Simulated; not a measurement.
# Angle-resolved view of bilayer CdCl2

How far below the vacuum do the levels of bilayer CdCl2 lie, and where along the normal do they sit? Spin–orbit coupling is left out of the bands unless a step names it.

Calculated with an electronic-structure code; DFT, LDA, plane-wave PAW, default files, scalar-relativistic.

Report form: the programs' logs are mostly left out.

**1. Set-up**

It takes space group P-4m2 (No. 115, tetragonal). The conventional cell has a = 4.077 Å, b = 4.077 Å, c = 5.347 Å, α = 90.00°, β = 90.00°, γ = 90.00°. Nearest to Cd lie 4 Cl at 2.49 Å. Cl has 2 Cd at 2.49 Å nearest. Farther neighbours and most contacts between anions are not listed.

Coordinates:

```cif
data_structure
_symmetry_space_group_name_H-M 'P 1'
_symmetry_Int_Tables_number 1
_cell_length_a 4.0771
_cell_length_b 4.0771
_cell_length_c 5.3466
_cell_angle_alpha 90.000
_cell_angle_beta 90.000
_cell_angle_gamma 90.000
_cell_volume 88.87
loop_
_atom_site_label
_atom_site_type_symbol
_atom_site_fract_x
_atom_site_fract_y
_atom_site_fract_z
_atom_site_occupancy
Cd1 Cd 0.50000 0.50000 0.50000 1
Cl2 Cl 0.50000 0.00000 0.76885 1
Cl3 Cl 0.00000 0.50000 0.23115 1
```

**2. The crystal that the slab is cut from**

The crystal itself, as given and without relaxation, is the reference for what the surface changes.

The input, input.yaml:

```yaml
crystal:
  lattice:
    - [4.07707569, 0.0, 0.0]
    - [0.0, 4.07707569, 0.0]
    - [0.0, 0.0, 5.34655553]
  atoms:
    - { symbol: Cd, position: [0.5, 0.5, 0.5] }
    - { symbol: Cl, position: [0.5, 0.0, 0.76885136] }
    - { symbol: Cl, position: [0.0, 0.5, 0.23114864] }
kpoints:
  mp_grid: { grid: [8, 8, 6] }
scf:
  occupations: { method: fermi_dirac, width: 0.02 }
  n_extra_bands: 12
hamiltonian:
  xc: lda
  pseudopotentials: { kind: paw }
output:
  forces: true
  stress: true
  efg: { contact_densities: true }
  dos:
    projected: true
    de: 0.05
    e_range: [-30, 12]
    nscf_kmesh: { grid: [10, 10, 8] }
```

Run with:

```bash
dft run input.yaml --threads 4 --pin off --max-ram 8192MiB --backend cpu --events-out ev --progress --plain --runs-dir out
```

Run time: 6.7 s. Hardware: 4 threads of Intel Xeon at 2.60GHz (Ice Lake), shared host; peak memory 0.56 GiB.

This step gave:

| Quantity | Value |
| --- | --- |
| free energy | -10208.8101 eV |
| Fermi energy | 3.204 eV |
| symmetry operations | 8 |
| pressure | -2.875 GPa |
| gap on the k-mesh | 2.710 eV |
| zero of energy | valence-band maximum |
| share of occupied states in no projected shell | 0.0076 of the occupied states in the window |

The spectra weight each projected shell by its atomic cross section (Dirac–Hartree–Slater) and angular factor, for linear light with the analyser at 30° from the polarisation. Broadening, on top of any smearing of the DOS itself: a Gaussian of 0.2 eV and a Lorentzian of 0.1 eV plus 0.05 times the binding energy (full widths), Fermi edge at 300 K. Curves are cut 10 eV under the photon energy, above any shell that the free atom's threshold puts out of reach, or at the lower edge of the window: 11.2 eV at 21.2 eV, 14.9 eV at 150 eV, 14.9 eV at 600 eV, 14.9 eV at 1486.7 eV and 14.9 eV at 5414.7 eV. Dipole terms alone, which is rough above 3 keV; no background, satellites or final-state effects.

How the area divides among the shells (%):

| shell | 21.2 eV | 150 eV | 600 eV | 1486.7 eV | 5414.7 eV |
| --- | --- | --- | --- | --- | --- |
| Cd 5s | 0.0 | 0.6 | 0.5 | 0.8 | 3.6 |
| Cd 4d | 12.1 | 8.3 | 69.3 | 71.0 | 52.2 |
| Cl 3s | 0.0 | 23.5 | 12.0 | 16.7 | 37.6 |
| Cl 3p | 87.8 | 67.5 | 18.2 | 11.3 | 6.4 |

Cross sections used, in Mb an electron:

| shell | 21.2 eV | 150 eV | 600 eV | 1486.7 eV | 5414.7 eV |
| --- | --- | --- | --- | --- | --- |
| Cd 5s | 0.0084 | 0.012 | 0.0017 | 3.6e-4 | 3.2e-5 |
| Cd 4d | 0.96 | 0.037 | 0.022 | 0.0026 | 4.5e-5 |
| Cl 3s | - | 0.079 | 0.0077 | 0.0012 | 5.8e-5 |
| Cl 3p | 2.7 | 0.088 | 0.0047 | 3.8e-4 | 5.6e-6 |

**3. Relaxation**

System of this step: CdCl2. The cell holds 6 atoms: 4 Cl and 2 Cd. Its edges and angles: a = 4.077 Å, b = 4.077 Å, c = 23.221 Å, α = 90.0°, β = 90.0°, γ = 90.0°. It derives from CdCl2. How the cell was made: sheets cut from a layered crystal; 2 sheets. Regions: L1, 1 atom (1 Cl); L2, 1 atom (1 Cd); L3, 1 atom (1 Cl); mid, 1 atom (1 Cl); rest, 2 atoms (1 Cd and 1 Cl). Vacuum lies along c.

Levels and vacuum steps follow bond lengths, so the atoms are relaxed first. A dispersion term is on, which sets the spacing of the sheets. Its parameters are those fitted for PBE, a rough choice beside LDA, which binds strongly by itself.

The input, input.yaml:

```yaml
crystal:
  lattice:
    - [4.07707569, 0.0, 0.0]
    - [0.0, 4.07707569, 0.0]
    - [0.0, 0.0, 23.2214129811]
  atoms:
    - { symbol: Cl, position: [0.5, 0.0, 0.677022238] }
    - { symbol: Cd, position: [0.5, 0.5, 0.615121236] }
    - { symbol: Cl, position: [0.0, 0.5, 0.553220234] }
    - { symbol: Cl, position: [0.5, 0.0, 0.446779766] }
    - { symbol: Cd, position: [0.5, 0.5, 0.384878764] }
    - { symbol: Cl, position: [0.0, 0.5, 0.322977762] }
kpoints:
  mp_grid: { grid: [6, 6, 1] }
scf:
  occupations: { method: fermi_dirac, width: 0.02 }
  n_extra_bands: 8
hamiltonian:
  xc: lda
  pseudopotentials: { kind: paw }
  dispersion: d3bj
output:
  forces: true
  write_potential: true
  volumetric_format: []
relax:
  f_tol: 0.03
  max_steps: 45
```

It took 12 s on 4 threads; peak memory 0.76 GiB.

The steps of the relaxation:

| step | energy less that of the first step (eV) | largest force component (eV/Å) |
| --- | --- | --- |
| 1 | 0.0000 | 0.4522 |
| 2 | -0.1154 | 0.0896 |
| 3 | -0.1990 | 0.0961 |
| 4 | -0.2405 | 0.0576 |
| 5 | -0.2415 | 0.0041 |
| 6 | -0.2415 | 0.0044 |

The run keeps the 8 symmetry operations that it works with, so distortions that break them were not tested.

The atoms that moved most (Å):

| atom | dx | dy | dz | length |
| --- | --- | --- | --- | --- |
| Cl6 | 0.000 | 0.000 | 0.615 | 0.615 |
| Cl1 | 0.000 | 0.000 | -0.615 | 0.615 |
| Cd5 | 0.000 | 0.000 | 0.530 | 0.530 |
| Cd2 | 0.000 | 0.000 | -0.530 | 0.530 |
| Cl3 | 0.000 | 0.000 | -0.425 | 0.425 |
| Cl4 | 0.000 | 0.000 | 0.425 | 0.425 |

The relaxed structure:

```xyz
6
Lattice="4.0771 0.0000 0.0000 0.0000 4.0771 0.0000 0.0000 0.0000 23.2214" Properties=species:S:1:pos:R:3
Cl    2.0385    0.0000   15.1064
Cd    2.0385    2.0385   13.7539
Cl    0.0000    2.0385   12.4216
Cl    2.0385    0.0000   10.7998
Cd    2.0385    2.0385    9.4675
Cl    0.0000    2.0385    8.1150
```

This step gave:

| Item | Value |
| --- | --- |
| free energy | -20418.6880 eV |
| Fermi energy | -1.810 eV |
| gap on the k-mesh | 2.981 eV |
| ionisation potential, upper face | 7.798 eV |
| upper vacuum level less the lowest empty level (Kohn–Sham affinity) | 4.816 eV |
| ionisation potential, lower face | 7.798 eV |

Moves this large partly reflect the lattice, which isn't this functional's own: the parent crystal stands at -2.9 GPa.

**4. Bands by layer**

The main run: bands along the zone's path, each state's share in the top and middle regions, the DOS and the planar potential.

The input, input.yaml:

```yaml
crystal:
  lattice:
    - [4.07707569, 0.0, 0.0]
    - [0.0, 4.07707569, 0.0]
    - [0.0, 0.0, 23.2214129811]
  atoms:
    - { symbol: Cl, position: [0.5, 0.0, 0.6505389656] }
    - { symbol: Cd, position: [0.5, 0.5, 0.5922945427] }
    - { symbol: Cl, position: [0.0, 0.5, 0.5349208088] }
    - { symbol: Cl, position: [0.5, 0.0, 0.4650791912] }
    - { symbol: Cd, position: [0.5, 0.5, 0.4077054573] }
    - { symbol: Cl, position: [0.0, 0.5, 0.3494610344] }
kpoints:
  mp_grid: { grid: [6, 6, 1] }
scf:
  occupations: { method: fermi_dirac, width: 0.02 }
  n_extra_bands: 11
hamiltonian:
  xc: lda
  pseudopotentials: { kind: paw }
output:
  forces: true
  write_potential: true
  volumetric_format: []
  efg: { contact_densities: true }
  dos:
    projected: true
    de: 0.05
    e_range: [-30, 12]
    method: { smearing: { sigma: 0.12, scheme: gaussian } }
  eigenstates:
    kpoints:
      - [0.5, 0.5, 0.0]
      - [0.475, 0.475, 0.0]
      - [0.45, 0.45, 0.0]
      - [0.425, 0.425, 0.0]
      - [0.4, 0.4, 0.0]
      - [0.375, 0.375, 0.0]
      # [... 40 more points ...]
      - [0.5, 0.42857143, 0.0]
      - [0.5, 0.46428571, 0.0]
    e_range: [-8.0, 6.0]
    unfold:
      supercell_matrix: [[1, 0, 0], [0, 1, 0], [0, 0, 1]]
      layers:
        axis: 3
        edges: [0.177206, 0.436392, 0.436492, 0.563508, 0.563608, 0.822793]
```

Wall time 16 s (4 threads); peak memory 1.1 GiB.

This step gave:

| Item | Value |
| --- | --- |
| free energy | -20417.5669 eV |
| share of occupied states in no projected shell | 0.0078 of the occupied states in the window |

A(k,E), total over k along the path and E. Zero: valence-band maximum.

Ten even steps from '0' (0.0 eV⁻¹) to '9' (6.5 eV⁻¹), each cell a mean:
```
862000000342223220000000000378
002442000002221000000000234200
000003421000000000012222300000
000000021221112234421121000000
000000001101110120000000000000
000000000022222100000000000000
000000000000000000000000000000
000000000000000000000000000000
000000000000000000000000000000
000000000000000000000000000000
000000000001110000000000000000
222223678898889999876664322222
445788766654445667789989997544
999765654454444434444467667899
765444445555554653111112444577
222232222244443312222222223222
000001353210001232210000000000
222233100000000002222223332222
222200000000000000011211112222
000000000000000000000000000000
000000000000000000000000000000
676554321111111112334444445676
```
Columns: k along the path (Å⁻¹) from 0 to 2.63; rows upwards: E (eV) from -6.20 to 6.34.

A(k,E), top over k along the path and E. Zero: valence-band maximum.

Values in eV⁻¹, 12 rows by 16 columns, each cell a mean:
```
1.06 0.60 0.41 0.04 0.12 0.46 0.52 0.42 0.10 0.02 0.01 0.01 0.04 0.45 0.73 1.11
0.02 0.02 0.24 0.63 0.37 0.18 0.05 0.08 0.30 0.34 0.38 0.41 0.67 0.26 0.02 0.02
0.01 0.01 0.01 0.03 0.24 0.42 0.37 0.46 0.47 0.42 0.35 0.29 0.04 0.01 0.01 0.01
0.01 0.01 0.01 0.01 0.01 0.09 0.30 0.20 0.02 0.01 0.01 0.01 0.01 0.01 0.01 0.01
0.01 0.01 0.01 0.01 0.01 0.01 0.02 0.02 0.01 0.01 0.01 0.01 0.01 0.01 0.01 0.01
0.02 0.02 0.03 0.03 0.05 0.07 0.12 0.09 0.06 0.04 0.03 0.03 0.03 0.03 0.02 0.02
0.39 0.80 1.14 1.40 1.59 1.65 1.45 1.58 1.68 1.52 1.41 1.40 1.32 1.20 0.81 0.39
2.10 1.63 1.26 1.20 1.04 1.12 0.99 1.05 1.18 1.14 1.23 1.28 1.58 1.41 1.49 2.05
0.41 0.41 0.43 0.38 0.64 0.59 0.55 0.51 0.43 0.37 0.27 0.26 0.26 0.44 0.59 0.43
0.40 0.43 0.53 0.45 0.12 0.03 0.02 0.03 0.14 0.31 0.33 0.29 0.32 0.34 0.30 0.38
0.26 0.21 0.04 0.03 0.02 0.02 0.02 0.02 0.02 0.03 0.04 0.06 0.05 0.06 0.22 0.27
1.18 0.98 0.90 0.57 0.35 0.33 0.33 0.33 0.34 0.45 0.66 0.70 0.72 0.78 0.98 1.18
```
Columns: k along the path (Å⁻¹) from 0 to 2.63; rows upwards: E (eV) from -6.20 to 6.34.

A(k,E), middle over k along the path and E. Zero: valence-band maximum.

Ten even steps from '0' (0.01 eV⁻¹) to '9' (3.09 eV⁻¹), each cell a mean:
```
541000000232322210000000000244
001331000002210000000000123100
000002210000000000011112200000
000000011000000112311111000000
000000001100000110000000000000
000000000011111000000000000000
000000000000000000000000000000
000000000000000000000000000000
000000000000000000000000000000
000000000000000000000000000000
000000000001110000000000000000
333334688887678898875555433333
001344323333233334566777553100
555544543332222233444445455555
987544224566765652100001334689
112222222233333212222232333211
000001343210001232100000000000
111233100000000002221112221111
222200000000000000011211112222
000000000000000000000000000000
000000000000000000000000000000
111000000000000000000000000111
```
Columns: k along the path (Å⁻¹) from 0 to 2.63; rows upwards: E (eV) from -6.20 to 6.34.

Peaks of A(k,E) at the labelled points: for each region the eleven nearest the zero at most, each over 6 % of that point's highest, and the highest may be left out; weight and spread sum the levels within three half widths or 0.3 eV, so near peaks share levels. Peaks of the spectral function, the first 40 of 96 rows:

| point | weight on | E (eV) | A (1/eV) | weight near the peak | rms spread of levels (eV) |
| --- | --- | --- | --- | --- | --- |
| M | total | -4.48 | 6.229 | 1 | 0 |
| M | total | -3.76 | 6.323 | 1 | 0 |
| M | total | -2.42 | 6.419 | 1 | 0 |
| M | total | -2.02 | 7.599 | 3 | 0.08 |
| M | total | -1.86 | 13.47 | 3 | 0.08 |
| M | total | -1.4 | 8.428 | 3 | 0.06 |
| M | total | -1.28 | 13.87 | 5 | 0.149 |
| M | total | -1.02 | 11.65 | 4 | 0.123 |
| M | total | -0.12 | 6.359 | 1 | 0 |
| M | total | 6.04 | 8.007 | 4 | 0.105 |
| M | total | 6.14 | 8.829 | 4 | 0.105 |
| M | top | -6.18 | 7.456 | 2.683 | 0.095 |
| M | top | -4.48 | 1.55 | 0.247 | 0 |
| M | top | -3.76 | 2.399 | 0.38 | 0 |
| M | top | -2.42 | 2.361 | 0.375 | 0 |
| M | top | -1.86 | 3.091 | 0.529 | 0.055 |
| M | top | -1.28 | 5.66 | 2.061 | 0.142 |
| M | top | -1.02 | 5.626 | 1.823 | 0.123 |
| M | top | -0.12 | 0.521 | 0.077 | 0 |
| M | top | 6.04 | 2.569 | 1.43 | 0.102 |
| M | top | 6.14 | 3.217 | 1.43 | 0.102 |
| M | top | 6.28 | 5.068 | 1.43 | 0.102 |
| M | middle | -6.18 | 1.434 | 0.63 | 0.1 |
| M | middle | -4.48 | 3.126 | 0.505 | 0 |
| M | middle | -3.76 | 1.522 | 0.239 | 0 |
| M | middle | -2.4 | 1.701 | 0.25 | 0 |
| M | middle | -2.02 | 6.124 | 1.94 | 0.085 |
| M | middle | -1.86 | 7.277 | 1.94 | 0.085 |
| M | middle | -1.4 | 3.718 | 0.84 | 0.061 |
| M | middle | -1.28 | 2.547 | 0.878 | 0.089 |
| M | middle | -0.12 | 5.313 | 0.845 | 0 |
| M | middle | 6.04 | 2.864 | 1.139 | 0.11 |
| M | middle | 6.14 | 2.39 | 1.139 | 0.11 |
| Γ | total | -2.66 | 6.526 | 1 | 0 |
| Γ | total | -2.3 | 6.702 | 1 | 0 |
| Γ | total | -1.88 | 12.96 | 2 | 0 |
| Γ | total | -1.22 | 12.87 | 2 | 0 |
| Γ | total | -0.74 | 6.976 | 3 | 0.129 |
| Γ | total | -0.46 | 14.91 | 4 | 0.134 |
| Γ | total | 0 | 13.04 | 2 | 0 |

The DOS has structure finer than the step of the table below, so its rows give means over 1 eV, whole bins alone (the curve runs from -15.7 to 8.77 eV). Peaks (eV: height): total -13.2: 20.3, -6.8: 21.8, -6.3: 35.9, -1.7: 11.8; Cl 3p -3.6: 3.33, -2.4: 4.34, -1.7: 10.7, -0.8: 10.5; Cd 4d -6.3: 34.4; Cd 5s -3.6: 1.10, 4.3: 1.33, 4.8: 3.00, 5.6: 1.10; Cd 5p* 7.2: 4.91, 7.7: 11.0, 8.1: 6.05, 8.7: 7.92.

* holds the states left over by the projection beside any projected weight of its own. Table of DOS by E, zero at the valence-band maximum; means over each step; values in states/eV/cell:

| E (eV) | total | Cl 3p | Cd 4d | Cd 5s | Cd 5p* | Cl 3s |
| --- | --- | --- | --- | --- | --- | --- |
| -15 | 0 | 0 | 0 | 0 | 0 | 0 |
| -14 | 1.54 | 0.00732 | 0.0286 | 0.126 | 4.9e-4 | 1.38 |
| -13 | 6.46 | 0.0327 | 0.191 | 0.190 | 0.00263 | 6.03 |
| -12 | 0 | 0 | 0 | 0 | 0 | 0 |
| -11 | 0 | 0 | 0 | 0 | 0 | 0 |
| -10 | 0 | 0 | 0 | 0 | 0 | 0 |
| -9 | 0 | 0 | 0 | 0 | 0 | 0 |
| -8 | 0 | 0 | 0 | 0 | 0 | 0 |
| -7 | 9.27 | 0.762 | 8.42 | 0.0380 | 0.0160 | 0.0308 |
| -6 | 10.7 | 0.293 | 10.2 | 0.0171 | 0.0135 | 0.170 |
| -5 | 0.0261 | 0.0169 | 0.00183 | 0.00721 | 1.6e-4 | 0 |
| -4 | 2.02 | 1.37 | 0.108 | 0.468 | 0.0238 | 0.0526 |
| -3 | 2.56 | 1.96 | 0.108 | 0.370 | 0.0479 | 0.0822 |
| -2 | 5.64 | 5.11 | 0.259 | 0.0871 | 0.150 | 0.0362 |
| -1 | 9.12 | 8.50 | 0.444 | 0.0207 | 0.139 | 0.0135 |
| 0 | 4.63 | 4.42 | 0.161 | 0.00617 | 0.0316 | 0.00493 |
| 1 | 0 | 0 | 0 | 0 | 0 | 0 |
| 2 | 0 | 0 | 0 | 0 | 0 | 0 |
| 3 | 0.146 | 0.0317 | 4.8e-4 | 0.0923 | 0.00539 | 0.0165 |
| 4 | 1.12 | 0.266 | 0.00199 | 0.671 | 0.108 | 0.0750 |
| 5 | 2.03 | 0.533 | 0.00190 | 1.23 | 0.183 | 0.0827 |
| 6 | 1.46 | 0.221 | 0.00135 | 0.438 | 0.785 | 0.0105 |
| 7 | 3.17 | 0.0861 | 0.00393 | 0.0478 | 3.03 | 0.00336 |
| 8 | 6.05 | 0.118 | 0.00476 | 0.0540 | 5.87 | 0.00321 |

This run's widths, added to any smearing of the DOS itself: Gaussian 0.2 eV, Lorentzian 0.2 eV plus 0.08 an eV of depth. Intensity against binding energy, zero at the valence-band maximum; values in % of the maximum within 13 eV:

| binding energy (eV) | 21.2 eV | 40.8 eV | 1486.7 eV | 2984.3 eV | 9251.7 eV |
| --- | --- | --- | --- | --- | --- |
| -1 | 2.84 | 0.457 | 0.726 | 0.706 | 0.932 |
| 0 | 44.6 | 2.36 | 6.36 | 5.48 | 5.65 |
| 1 | 92.7 | 5.96 | 13.5 | 11.7 | 12.2 |
| 2 | 45.4 | 3.39 | 7.52 | 6.92 | 9.18 |
| 3 | 19.9 | 2.73 | 5.17 | 5.70 | 13.2 |
| 4 | 13.5 | 3.78 | 5.57 | 6.20 | 13.7 |
| 5 | 3.69 | 7.84 | 8.16 | 8.29 | 9.54 |
| 6 | 12.2 | 55.3 | 55.4 | 55.6 | 56.5 |
| 7 | 14.2 | 54.3 | 54.5 | 54.4 | 54.3 |
| 8 | 2.24 | 7.98 | 8.21 | 8.38 | 9.42 |
| 9 | 0.893 | 2.91 | 3.24 | 3.51 | 5.16 |
| 10 | 0.508 | 1.61 | 2.13 | 2.60 | 5.35 |
| 11 | 0.338 | 1.23 | 2.25 | 3.18 | 8.61 |
| 12 | - | 1.59 | 4.37 | 6.91 | 21.7 |
| 13 | - | 4.54 | 15.7 | 26.0 | 85.9 |
| 14 | - | 2.75 | 10.2 | 17.0 | 56.3 |
| 15 | - | 0.899 | 2.89 | 4.68 | 15.2 |

Maxima picked by a test of local sharpness, so broad peaks and shoulders can be missing; peaks within 0.45 eV of a curve's cut are left out. Valence peaks, by row:

| photon energy (eV) | binding energy (eV) | height (% of the maximum within 13 eV) | main shell | its share (%) |
| --- | --- | --- | --- | --- |
| 21.2 | 6.502 | 22.63 | Cd 4d | 65.9 |
| 21.2 | 3.502 | 20.81 | Cl 3p | 97.72 |
| 21.2 | 1.602 | 74.13 | Cl 3p | 99.12 |
| 21.2 | 0.8019 | 100 | Cl 3p | 99.32 |
| 40.8 | 13.3 | 5.198 | Cl 3s | 76.56 |
| 40.8 | 6.452 | 100 | Cd 4d | 99.67 |
| 40.8 | 0.9019 | 6.162 | Cd 4d | 68.45 |
| 1487 | 13.3 | 18.64 | Cl 3s | 92.43 |
| 1487 | 6.452 | 100 | Cd 4d | 98.31 |
| 1487 | 3.602 | 6.371 | Cd 4d | 47.48 |
| 1487 | 1.602 | 11.41 | Cl 3p | 65.44 |
| 1487 | 0.8519 | 14.19 | Cl 3p | 69.3 |
| 2984 | 13.3 | 30.93 | Cl 3s | 94.62 |
| 2984 | 6.452 | 100 | Cd 4d | 97.77 |
| 2984 | 3.602 | 7.325 | Cd 4d | 41.07 |
| 2984 | 1.652 | 10.26 | Cl 3p | 57.26 |
| 2984 | 0.8519 | 12.28 | Cl 3p | 62.98 |
| 9252 | 13.3 | 102.5 | Cl 3s | 96.02 |
| 9252 | 6.452 | 100 | Cd 4d | 93.5 |
| 9252 | 3.602 | 18.78 | Cd 5s | 61.68 |
| 9252 | 1.652 | 12.74 | Cl 3p | 41.41 |
| 9252 | 0.8519 | 12.7 | Cl 3p | 54.56 |

The planar mean, electrostatic potential oscillates, so the rows of the table below give means over windows of 1 Å about each position, cut where the curve ends. Its maxima inside the range that stand out by 2 % of the span (Å: eV): 8.9: 0.189, 10.0: 0.0918, 11.6: 4.16, 13.2: 0.0918, 14.4: 0.189. Its minima: 8.3: -0.757, 9.4: -0.654, 10.7: -0.779, 12.5: -0.779, 13.8: -0.654, 14.9: -0.757.

From the valence-band maximum. Table of planar mean, electrostatic potential by z; means over each step:

| z (Å) | planar mean, electrostatic potential (eV) |
| --- | --- |
| 0 | 7.80 |
| 1 | 7.80 |
| 2 | 7.80 |
| 3 | 7.80 |
| 4 | 7.80 |
| 5 | 7.80 |
| 6 | 7.76 |
| 7 | 6.71 |
| 8 | 0.589 |
| 9 | -0.191 |
| 10 | -0.279 |
| 11 | 0.712 |
| 12 | 1.74 |
| 13 | -0.326 |
| 14 | -0.253 |
| 15 | -0.130 |
| 16 | 5.69 |
| 17 | 7.72 |
| 18 | 7.79 |
| 19 | 7.80 |
| 20 | 7.80 |
| 21 | 7.80 |
| 22 | 7.80 |
| 23 | 7.80 |

Shapes are the site's partial DOS without matrix elements, which overweights lines from ligand s bands. Table of intensity by emission energy less the core level's binding energy, zero at the valence-band maximum; read off at these points; values in % of the unpolarised maximum:

| emission energy less the core level's binding energy (eV) | Cl K-beta | Cl K-beta, E along x | Cl K-beta, E along y | Cl K-beta, E along z | Cl L2,3 |
| --- | --- | --- | --- | --- | --- |
| -15.50 | 0.250 | 0.240 | 0.240 | 0.270 | 7.79 |
| -15.00 | 0.285 | 0.268 | 0.268 | 0.318 | 12.9 |
| -14.50 | 0.337 | 0.307 | 0.307 | 0.397 | 24.3 |
| -14.00 | 0.417 | 0.360 | 0.360 | 0.530 | 52.0 |
| -13.50 | 0.504 | 0.411 | 0.411 | 0.689 | 93.8 |
| -13.00 | 0.523 | 0.430 | 0.430 | 0.707 | 82.8 |
| -12.50 | 0.495 | 0.441 | 0.441 | 0.603 | 39.0 |
| -12.00 | 0.495 | 0.471 | 0.471 | 0.542 | 18.6 |
| -11.50 | 0.527 | 0.521 | 0.521 | 0.538 | 10.4 |
| -11.00 | 0.584 | 0.591 | 0.591 | 0.570 | 6.61 |
| -10.50 | 0.666 | 0.683 | 0.683 | 0.630 | 4.55 |
| -10.00 | 0.779 | 0.809 | 0.809 | 0.717 | 3.33 |
| -9.50 | 0.938 | 0.987 | 0.987 | 0.840 | 2.56 |
| -9.00 | 1.18 | 1.26 | 1.26 | 1.02 | 2.04 |
| -8.50 | 1.57 | 1.70 | 1.70 | 1.29 | 1.70 |
| -8.00 | 2.30 | 2.57 | 2.57 | 1.77 | 1.50 |
| -7.50 | 3.95 | 4.55 | 4.55 | 2.75 | 1.50 |
| -7.00 | 7.13 | 8.26 | 8.26 | 4.86 | 2.14 |
| -6.50 | 8.41 | 9.06 | 9.06 | 7.11 | 4.63 |
| -6.00 | 6.26 | 6.32 | 6.32 | 6.13 | 3.83 |
| -5.50 | 5.07 | 5.22 | 5.22 | 4.77 | 1.45 |
| -5.00 | 6.03 | 6.42 | 6.42 | 5.25 | 0.944 |
| -4.50 | 9.88 | 10.9 | 10.9 | 7.90 | 0.949 |
| -4.00 | 17.7 | 19.4 | 19.4 | 14.3 | 1.68 |
| -3.50 | 24.8 | 25.8 | 25.8 | 23.0 | 2.79 |
| -3.00 | 29.7 | 27.4 | 27.4 | 34.3 | 2.43 |
| -2.50 | 41.6 | 37.3 | 37.3 | 50.3 | 1.70 |
| -2.00 | 59.8 | 57.9 | 57.9 | 63.6 | 1.16 |
| -1.50 | 81.9 | 80.2 | 80.2 | 85.3 | 1.16 |
| -1.00 | 96.4 | 91.2 | 91.2 | 107 | 0.694 |
| -0.83 | 99.6 | 95.1 | 95.1 | 109 | 0.698 |
| -0.73 | 99.9 | 96.7 | 96.7 | 106 | 0.684 |
| -0.63 | 98.9 | 97.4 | 97.4 | 102 | 0.655 |
| -0.50 | 95.5 | 96.6 | 96.6 | 93.2 | 0.608 |
| 0.00 | 57.1 | 62.8 | 62.8 | 45.6 | 0.381 |
| 0.50 | 19.9 | 21.6 | 21.6 | 16.7 | 0.237 |
| 1.00 | 9.28 | 9.72 | 9.72 | 8.39 | 0.211 |

[end of part 1 of 2]

[Logs are printed without paths, hosts, clocks, repeated set-up lines and the standing remarks that a program may print on its own settings, such as how far it seeks lower states.]

[Hosts, paths, dates, database ids (printed as entryN), source tags and the programs' standing remarks are cut or masked in the printed files.]

[Maps of the electrostatic potential energy from the program leave out the sawtooth potential of an applied field or a dipole correction, so their vacuum need not be flat; work functions include it.]
